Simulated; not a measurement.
System: HfO2 (P4_2/nmc).

```cif
data_structure
_symmetry_space_group_name_H-M 'P 1'
_symmetry_Int_Tables_number 1
_cell_length_a 3.5580
_cell_length_b 3.5580
_cell_length_c 5.1719
_cell_angle_alpha 90.000
_cell_angle_beta 90.000
_cell_angle_gamma 90.000
_cell_volume 65.47
loop_
_atom_site_label
_atom_site_type_symbol
_atom_site_fract_x
_atom_site_fract_y
_atom_site_fract_z
_atom_site_occupancy
Hf1 Hf 0.50000 0.50000 0.50000 1
Hf2 Hf 0.00000 0.00000 0.00000 1
O3 O 0.00000 0.50000 0.69721 1
O4 O 0.50000 0.00000 0.80279 1
O5 O 0.50000 0.00000 0.30279 1
O6 O 0.00000 0.50000 0.19721 1
```

The cell and positions are those that the Materials Project relaxed with its own functionals (PBE, PBE+U or r2SCAN), kept fixed. This is not the form that HfO2 usually takes at ambient conditions. Spin-orbit coupling is left out unless a run names it.

Gaps computed with an electronic-structure code without a self-energy: LDA 4.56 eV, PBE 4.77 eV and r2SCAN 5.31 eV. The mean ε∞ by PBE perturbation theory is 5.07.

**Question.** What gap should G0W0 on PBE give (6×6×4 mesh, 518 empty bands, screening to 230 eV, PAW set soft_1 files)?

About 6.29 eV: on its mesh the run moves the gap from 4.77 eV by +1.52 eV. Among the scalar-relativistic levels given, r2SCAN is nearest (−0.98 eV). One-shot corrections scale roughly with one over ε∞, here 0.20. Bands and cutoff are finite, so the gap is not at the basis limit. The miss can reach some tenths of an eV and take either sign; the mesh is an error of its own. The many-body steps are scalar-relativistic: spin-orbit coupling is not in them.

Measured cost of this study's runs, whether or not they are used above (HfO2, 6 atoms), all on 1 × NVIDIA H100 80GB HBM3 (shared by up to 6 runs) with 2 threads of AMD EPYC 7R13 (Zen 3), shared host:

| run | level | k-mesh | cutoff | empty bands | screening cutoff | frequencies | runs | wall time |
| --- | --- | --- | --- | --- | --- | --- | --- | --- |
| SCF and bands | PBE | 6×6×4 | 420 eV | – | – | – | 1 | 7.2 s |
| G0W0 | PBE | 4×4×2 to 6×6×4 | 420 eV to 930 eV | 85 to 518 | 69 eV to 230 eV | contour deformation; plasmon pole | 7 | 14 s to 2.5 min each |
| SCF and bands | HSE06 | 4×4×4 | 420 eV | – | – | – | 1 | 14 s |
| SCF and bands | r2SCAN | 6×6×4 | 500 eV | – | – | – | 1 | 4 s |
| SCF and bands | PBE, spin-orbit | 6×6×4 | 420 eV | – | – | – | 1 | 7.8 s |
| G0W0 | HSE06 | 6×6×4 | 420 eV | 241 | 138 eV | contour deformation | 1 | 1.9 min |
| SCF and optical response | PBE | 6×6×4 | 420 eV | – | – | – | 1 | 19 s |
| dielectric response | PBE | 6×6×4 | 420 eV | – | – | – | 1 | 27 s |
| G0W0 (altered settings) | PBE | 4×4×4 | 420 eV | 148 | 100 eV | contour deformation | 1 | 8.9 s |
| SCF and bands | PBE0 | 4×4×4 | 420 eV | – | – | – | 1 | 19 s |
| SCF and bands | LDA | 6×6×4 | 420 eV | – | – | – | 1 | 4.1 s |
| G0W0 | LDA | 6×6×4 | 420 eV | 241 | 138 eV | contour deformation | 1 | 44 s |
| SCF and bands | dielectric-dependent PBE0 | 4×4×4 | 420 eV | – | – | – | 1 | 33 s |

[Paths, hosts, dates, memory and timing lines, banners, echoed tables and standing remarks are left out of the program output.]

[Logs are printed without paths, hosts, clocks, repeated set-up lines and the standing remarks that a program may print on its own settings, such as how far it seeks lower states.]

[Runs of the session that timed out or met a known fault of the program may be left out.]

[Cells called generated may have been cut or substituted from an entry of the Crystallography Open Database or the Materials Project.]

[Hosts, paths, dates, database ids (printed as entryN), source tags and the programs' standing remarks are cut or masked in the printed files.]
